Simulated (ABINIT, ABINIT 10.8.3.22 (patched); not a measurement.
# NbAgO3 (Pm-3m): changed settings of a GW run in ABINIT

What do changed inputs do to GW on NbAgO3 (Pm-3m)?

Program: ABINIT 10.8.3.22 (patched build). Level of theory: LDA and many-body steps on it, plane waves. Results are calculated unless marked as measured.

**1. The starting structure**

The structure is cubic, space group Pm-3m (No. 221). Conventional cell: a = 4.024 Å, b = 4.024 Å, c = 4.024 Å, α = 90.00°, β = 90.00°, γ = 90.00°. Nearest to Nb lie 6 O at 2.01 Å. Nearest to Ag lie 12 O at 2.85 Å. Nearest to O lie 2 Nb at 2.01 Å. Farther neighbours and most contacts between anions are not listed.

The cell and positions are those that the Materials Project relaxed with its own functionals (PBE, PBE+U or r2SCAN), kept fixed.

**2. Screening, 2×2×2 mesh, 68 bands, screening to 114.3 eV**

This step: ABINIT 10.8.3.22 (patched build); RPA screening on LDA, plane waves, norm-conserving pseudopotentials.

The RPA dielectric matrix is built and inverted for each q.

Input file run.abi:

```
acell 3*1.0 Angstrom
rprim 
  4.023986000000 0.000000000000 0.000000000000
  0.000000000000 4.023986000000 0.000000000000
  0.000000000000 0.000000000000 4.023986000000
ntypat 3
znucl 41 47 8
natom 5
typat 1 2 3 3 3
xred 
  0.000000000000 0.000000000000 0.000000000000
  0.500000000000 0.500000000000 0.500000000000
  0.500000000000 0.000000000000 0.000000000000
  0.000000000000 0.500000000000 0.000000000000
  0.000000000000 0.000000000000 0.500000000000
pp_dirpath "pseudos"
pseudos "Nb.upf, Ag.upf, O.upf"
ecut 39
ngkpt 2 2 2
nshiftk 1
shiftk 0 0 0
kptopt 1
chksymbreak 0
istwfk *1
occopt 1
irdwfk 1
optdriver 3
nband 68
ecuteps 4.2
inclvkb 2
awtr 1
symchi 1
indata_prefix "in"
outdata_prefix "out"
tmpdata_prefix "tmp"
```

Started as:

```bash
abinit run.abi > log
```

Output:

```text
.Version 10.8.3.22 of ABINIT. v10.8.2 released Aug 2026.

 Symmetries : space group Pm -3 m (#221); Bravais cP (primitive cubic)
[... echo of the input left out ...]
== DATASET  1 ==================================================================
-   mpi_nproc: 1, omp_nthreads: -1 (-1 if OMP is not activated)

--- !DatasetInfo
iteration_state: {dtset: 1, }
dimensions: {natom: 5, nkpt: 4, mband: 68, nsppol: 1, nspinor: 1, nspden: 1, mpw: 5137, }
cutoff_energies: {ecut:  39.0, pawecutdg:  -1.0, }
electrons: {nelect:   5.00000000E+01, charge:   0.00000000E+00, occopt:   1.00000000E+00, tsmear:   1.00000000E-02, }

 SCREENING: Calculation of the susceptibility and dielectric matrices

 Based on a program developped by R.W. Godby, V. Olevano, G. Onida, and L. Reining.
 Incorporated in ABINIT by V. Olevano, G.-M. Rignanese, and M. Torrent.
.Using double precision arithmetic ; gwpc =  8

[... cell and pseudopotentials left out ...]
--------------------------------------------------------------------------------

 ==== K-mesh for the wavefunctions ====
 Number of points in the irreducible wedge :     4
[... list of points left out ...]
 Together with 48 symmetry operations and time-reversal symmetry
 yields     8 points in the full Brillouin Zone.

 ==== Q-mesh for the screening function ====
 Number of points in the irreducible wedge :     4
[... list of points left out ...]
 Together with 48 symmetry operations and time-reversal symmetry
 yields     8 points in the full Brillouin Zone.

 setmesh: FFT mesh size selected  =    30x   30x   30
          total number of points  =        27000

 vcoul_init : cutoff-mode = AUXILIARY_FUNCTION
 q-points for optical limit:   1
     1)      0.000010    0.000020    0.000030

- screening: taking advantage of time-reversal symmetry
- Maximum band index for partially occupied states nbvw = 25
- Remaining bands to be divided among processors   nbcw = 43
- Number of bands treated by each node ~43

 Number of electrons calculated from density =   50.0000; Expected =   50.0000
 average of density, n =  0.113711
 r_s =    1.2805
 omega_plasma =   32.5280 [eV]

 calculating chi0 at frequencies [eV] :
  1    0.000000E+00    0.000000E+00
  2    0.000000E+00    3.252802E+01

--------------------------------------------------------------------------------
  q-point number  1        q = ( 0.000000, 0.000000, 0.000000) [r.l.u.]
--------------------------------------------------------------------------------
[... chi0 elements left out ...]
 For q-point:  0.000010 0.000020 0.000030
  dielectric constant =  18.3047
  dielectric constant without local fields =  19.2326

  Average fulfillment of the sum rule on Im[epsilon] for q-point    1 :     35.82  [%]
[... wings left out ...]
  q-point number  2        q = ( 0.500000, 0.000000, 0.000000) [r.l.u.]
--------------------------------------------------------------------------------
[... chi0 elements left out ...]
  Average fulfillment of the sum rule on Im[epsilon] for q-point    2 :     45.81  [%]

 [... 2 further q-points ...]
```

Wall time 24 s (1 MPI rank of Arm Neoverse V1, shared host); peak memory 0.23 GiB.

This step gave:

```
ε∞ with local fields, on this mesh, along the program's q direction : 18.30
the same without local fields                                       : 19.23
plasma frequency                                                    : 32.53 eV
plane waves in the screening matrix                                 : 179
```

Local fields lower ε∞ by 5 %. On a Γ-centred mesh this coarse the value itself is usually too large, while a short band sum pulls it down.

**3. Base**

The self-energy is evaluated for the states that the input lists, and the levels follow from it, in one-shot runs by the linearised quasiparticle equation.

This step: G0W0 on LDA, plane waves, norm-conserving pseudopotentials.

run.abi, as its differences from that of step 2:

```diff
@@ -26,8 +26,19 @@
 irdwfk 1
-optdriver 3
+optdriver 4
 nband 68
+gwcalctyp 0
+ecutsigx 39
+symsigma 1
+nkptgw 3
+kptgw 
+  0.5000000000 0.5000000000 0.0000000000
+  0.5000000000 0.0000000000 0.0000000000
+  0.0000000000 0.0000000000 0.0000000000
+bdgw 
+  23 27
+  24 28
+  23 28
 ecuteps 4.2
-inclvkb 2
-awtr 1
-symchi 1
+irdscr 1
+ppmodel 1
 indata_prefix "in"
```

Started as:

```bash
abinit run.abi > log
```

Output:

```text
.Version 10.8.3.22 of ABINIT. v10.8.2 released Aug 2026.

 Symmetries : space group Pm -3 m (#221); Bravais cP (primitive cubic)
[... echo of the input left out ...]
== DATASET  1 ==================================================================
-   mpi_nproc: 1, omp_nthreads: -1 (-1 if OMP is not activated)

--- !DatasetInfo
iteration_state: {dtset: 1, }
dimensions: {natom: 5, nkpt: 4, mband: 68, nsppol: 1, nspinor: 1, nspden: 1, mpw: 5137, }
cutoff_energies: {ecut:  39.0, pawecutdg:  -1.0, }
electrons: {nelect:   5.00000000E+01, charge:   0.00000000E+00, occopt:   1.00000000E+00, tsmear:   1.00000000E-02, }

 SIGMA: Calculation of the GW corrections

 Based on a program developped by R.W. Godby, V. Olevano, G. Onida, and L. Reining.
 Incorporated in ABINIT by V. Olevano, G.-M. Rignanese, and M. Torrent.
.Using double precision arithmetic ; gwpc =  8

[... cell and pseudopotentials left out ...]
--------------------------------------------------------------------------------

 ==== K-mesh for the wavefunctions ====
 Number of points in the irreducible wedge :     4
[... list of points left out ...]
 Together with 48 symmetry operations and time-reversal symmetry
 yields     8 points in the full Brillouin Zone.

 ==== Q-mesh for screening function ====
 Number of points in the irreducible wedge :     4
[... list of points left out ...]
 Together with 48 symmetry operations and time-reversal symmetry
 yields     8 points in the full Brillouin Zone.

 vcoul_init : cutoff-mode = AUXILIARY_FUNCTION
 q-points for optical limit:   1
     1)      0.000010    0.000020    0.000030
 setmesh: FFT mesh size selected  =    45x   45x   45
          total number of points  =        91125

 Number of electrons calculated from density =   50.0000; Expected =   50.0000
 average of density, n =  0.113711
 r_s =    1.2805
 omega_plasma =   32.5280 [eV]

 === KS Band Gaps ===
  >>>> For spin  1
   Minimum direct gap =   1.5134 [eV], located at k-point      :   0.5000  0.0000  0.0000
   Fundamental gap    =   1.3087 [eV], Top of valence bands at :   0.5000  0.5000  0.0000
                                       Bottom of conduction at :   0.5000  0.0000  0.0000
 SIGMA fundamental parameters:
 PLASMON POLE MODEL  1
 number of plane-waves for SigmaX                 5137
 number of plane-waves for SigmaC and W            179
 number of plane-waves for wavefunctions          5137
 number of bands                                    68
 number of independent spin polarizations            1
 number of spinorial components                      1
 number of k-points in IBZ                           4
 number of q-points in IBZ                           4
 number of symmetry operations                      48
 number of k-points in BZ                            8
 number of q-points in BZ                            8
 number of frequencies for dSigma/dE                 9
 frequency step for dSigma/dE [eV]                0.25
 number of omega for Sigma on real axis              0
 max omega for Sigma on real axis  [eV]           0.00
 zcut for avoiding poles [eV]                     0.10

 EPSILON^-1 parameters (SCR file):
 dimension of the eps^-1 matrix on file            179
 dimension of the eps^-1 matrix used               179
 number of plane-waves for wavefunctions          5137
 number of bands                                    68
 number of q-points in IBZ                           4
 number of frequencies                               2
 number of real frequencies                          1
 number of imag frequencies                          1

 matrix elements of self-energy operator (all in [eV])

 Perturbative Calculation

--- !SelfEnergy_ee
iteration_state: {dtset: 1, }
kpoint     : [   0.500,    0.500,    0.000, ]
spin       : 1
KS_gap     :    3.797
QP_gap     :    5.032
Delta_QP_KS:    1.235
data: !SigmaeeData |
     Band     E0 <VxcDFT>   SigX SigC(E0)      Z dSigC/dE  Sig(E)    E-E0       E
       23   5.202 -23.628 -29.334   5.631   0.787  -0.271 -23.688  -0.059   5.143
       24   5.202 -23.628 -29.334   5.631   0.787  -0.271 -23.688  -0.059   5.143
       25   5.828 -21.234 -26.089   5.436   0.765  -0.308 -20.790   0.445   6.272
       26   9.625 -18.661 -12.514  -3.997   0.781  -0.281 -16.982   1.680  11.304
       27   9.625 -18.661 -12.514  -3.997   0.781  -0.281 -16.982   1.680  11.304

--- !SelfEnergy_ee
iteration_state: {dtset: 1, }
kpoint     : [   0.500,    0.000,    0.000, ]
spin       : 1
KS_gap     :    1.513
QP_gap     :    2.928
Delta_QP_KS:    1.414
data: !SigmaeeData |
     Band     E0 <VxcDFT>   SigX SigC(E0)      Z dSigC/dE  Sig(E)    E-E0       E
       24   5.623 -22.855 -28.360   5.689   0.777  -0.287 -22.712   0.143   5.766
[...]
--- !SelfEnergy_ee
iteration_state: {dtset: 1, }
kpoint     : [   0.000,    0.000,    0.000, ]
spin       : 1
KS_gap     :    2.559
QP_gap     :    3.641
Delta_QP_KS:    1.081
data: !SigmaeeData |
     Band     E0 <VxcDFT>   SigX SigC(E0)      Z dSigC/dE  Sig(E)    E-E0       E
[...]
26   7.287 -16.852 -10.956  -4.048   0.808  -0.238 -15.359   1.493   8.780
       27   7.287 -16.852 -10.956  -4.048   0.808  -0.238 -15.359   1.493   8.780
       28   7.287 -16.852 -10.956  -4.048   0.808  -0.238 -15.359   1.493   8.780

== END DATASET(S) ==============================================================
================================================================================

 -outvars: echo values of variables after computation  --------
           etotal      0.0000000000E+00
            nband          68
             nkpt           4
          spgroup         221
 [... the other variables as echoed above ...]

 Calculation completed.
```

The job ended after 16 s (1 MPI rank; peak memory 0.28 GiB).

This step gave:

```yaml
g0w0_gap_on_the_points_computed: 2.421 eV
starting_gap_on_the_mesh: 1.309 eV
k_of_the_valence_top: 0.5, 0.5, 0
k_of_the_conduction_bottom: 0.5, 0, 0
z_at_the_valence_top: 0.765
z_at_the_conduction_bottom: 0.809
least_direct_g0w0_gap_on_the_computed_points: 2.927 eV
```

The gap on the mesh goes from 1.31 eV to 2.42 eV, a correction of +1.11 eV.

**4. Another k mesh than the file's**

run.abi, as its differences from that of step 3:

```diff
@@ -18,3 +18,3 @@
 ecut 39
-ngkpt 2 2 2
+ngkpt 3 3 3
 nshiftk 1
```

Started as:

```bash
abinit run.abi > log
```

Output:

```text
.Version 10.8.3.22 of ABINIT. v10.8.2 released Aug 2026.

 Symmetries : space group Pm -3 m (#221); Bravais cP (primitive cubic)
================================================================================
 Values of the parameters that define the memory need of the present run
     intxc =       0    ionmov =       0      iscf =       7    lmnmax =       6
     lnmax =       6     mgfft =      45  mpssoang =       3    mqgrid =    3001
     natom =       5  nloc_mem =       1    nspden =       1   nspinor =       1
    nsppol =       1      nsym =      48    n1xccc =    2501    ntypat =       3
    occopt =       1   xclevel =       1
-    mband =          68        mffmem =           1         mkmem =           4
       mpw =        5141          nfft =       91125          nkpt =           4
================================================================================
  Rough estimation (10% accuracy) of disk space for files :
================================================================================

--------------------------------------------------------------------------------
------------- Echo of variables that govern the present computation ------------
--------------------------------------------------------------------------------
 -outvars: echo values of preprocessed input variables --------
            acell      1.8897261259E+00  1.8897261259E+00  1.8897261259E+00 Bohr

             bdgw          23      27      24      28      23      28
      chksymbreak           0
             ecut      3.90000000E+01 Hartree
          ecuteps      4.20000000E+00 Hartree
         ecutsigx      3.90000000E+01 Hartree
          ecutwfn      3.90000000E+01 Hartree
-          fftalg         112
           irdscr           1
           irdwfk           1

[...]
.Using double precision arithmetic ; gwpc =  8

 Real(R)+Recip(G) space primitive vectors, cartesian coordinates (Bohr,Bohr^-1):
 R(1)=  7.6042315  0.0000000  0.0000000  G(1)=  0.1315057  0.0000000  0.0000000
 R(2)=  0.0000000  7.6042315  0.0000000  G(2)=  0.0000000  0.1315057  0.0000000
 R(3)=  0.0000000  0.0000000  7.6042315  G(3)=  0.0000000  0.0000000  0.1315057
 Unit cell volume ucvol=  4.3970964E+02 bohr^3
 Angles (23,13,12)=  9.00000000E+01  9.00000000E+01  9.00000000E+01 degrees

--- Pseudopotential description ------------------------------------------------
- Nb Generated using ONCVPSP code by D. R. Hamann
- 41.00000  13.00000  180309                  znucl, zion, pspdat
12 -1012 2 -1 1640                            pspcod,pspxc,lmax,lloc,mmax
     nproj     2     2     2
  pspatm : epsatm=   15.61732872
         --- l  ekb(1:nproj) -->
[...]
pspatm: atomic psp has been read  and splines computed

- Ag Generated using ONCVPSP code by D. R. Hamann
- 47.00000  19.00000  180309                  znucl, zion, pspdat
12 -1012 2 -1 1484                            pspcod,pspxc,lmax,lloc,mmax
     nproj     2     2     2
  pspatm : epsatm=   27.75151743
         --- l  ekb(1:nproj) -->
[...]
pspatm: atomic psp has been read  and splines computed

- O Generated using ONCVPSP code by D. R. Hamann
-  8.00000   6.00000  201201                  znucl, zion, pspdat
12 -1012 2 -1 926                             pspcod,pspxc,lmax,lloc,mmax
     nproj     2     2     1
  pspatm : epsatm=    6.27558587
         --- l  ekb(1:nproj) -->
             0    6.026028    0.816167
             1   -4.798959   -1.172522
             2   -1.033686
 pspatm: atomic psp has been read  and splines computed

   3.10978019E+03                                ecore*ucvol(ha*bohr**3)
--------------------------------------------------------------------------------

--- !ERROR
message: |
    hdr%kptrlatt_orig: [2, 0, 0, 0, 2, 0, 0, 0, 2]
    dtset%kptrlatt_orig: [3, 0, 0, 0, 3, 0, 0, 0, 3]

--- from the log ---
hdr%kptrlatt_orig: [2, 0, 0, 0, 2, 0, 0, 0, 2]
    dtset%kptrlatt_orig: [3, 0, 0, 0, 3, 0, 0, 0, 3]
```

Run time: 2.5 s. Hardware: 1 MPI rank; peak memory 0.05 GiB.

The run stopped with an error after 2.5 s.

The program's words: hdr%kptrlatt_orig: [2, 0, 0, 0, 2, 0, 0, 0, 2] dtset%kptrlatt_orig: [3, 0, 0, 0, 3, 0, 0, 0, 3]

The fault put into this input: another k mesh than the file's.

**5. Side by side**

Times are wall times on 1 MPI rank of Arm Neoverse V1, shared host, good to a factor of about two. A run's time includes the screening step that it read.

| run | mesh | bands | screening cutoff (eV) | DFT gap (eV) | gap on the mesh (eV) | direct (eV) | ε∞ used | time |
| --- | --- | --- | --- | --- | --- | --- | --- | --- |
| base | 2×2×2 | 68 | 114.3 | 1.309 | 2.421 | 2.927 | 18.30 | 40 s |

**6. Results**

```json
{
  "base": "2.421 eV",
  "known limits": "not at the basis limit; d shell near the gap, gap tends to lie low; no spin-orbit coupling; coarse k mesh"
}
```

Bands and cutoff are finite, so the gap is not at the basis limit. The miss can reach some tenths of an eV and take either sign; the mesh is an error of its own. In the G0W0 run levels were corrected at 3 k points alone, so a gap called «on the mesh» is the least over those, and an edge elsewhere would be missed. The 2×2×2 mesh is coarse for this cell, which bears on the long-range parts of exchange and screening. This is the ideal cubic cell; many perovskites, halides above all, are cubic only on average, and local tilts or off-centring can widen the gap. A d shell, filled or nearly so, lies near the gap. One-shot GW converges very slowly in bands there, not always from below, and on a semilocal start the gap tends to come out low; starts rich in exact exchange can overshoot instead. The many-body steps are scalar-relativistic: spin-orbit coupling is not in them.

[Paths, hosts, dates, memory and timing lines, banners, echoed tables and standing remarks are left out of the program output.]

[Logs are printed without paths, hosts, clocks, repeated set-up lines and the standing remarks that a program may print on its own settings, such as how far it seeks lower states.]

[Runs of the session that timed out or met a known fault of the program may be left out.]

[Hosts, paths, dates, database ids (printed as entryN), source tags and the programs' standing remarks are cut or masked in the printed files.]

[G0W0 gaps are taken among the corrected bands and points alone; a level outside them can change the order at an edge.]

[Where the unnamed code stands beside ABINIT at settings called matched, ABINIT's density can come from a denser mesh and the files from another edition; pairs whose starting gaps differed by over 0.03 eV were left out, so agreement reads better than it is.]
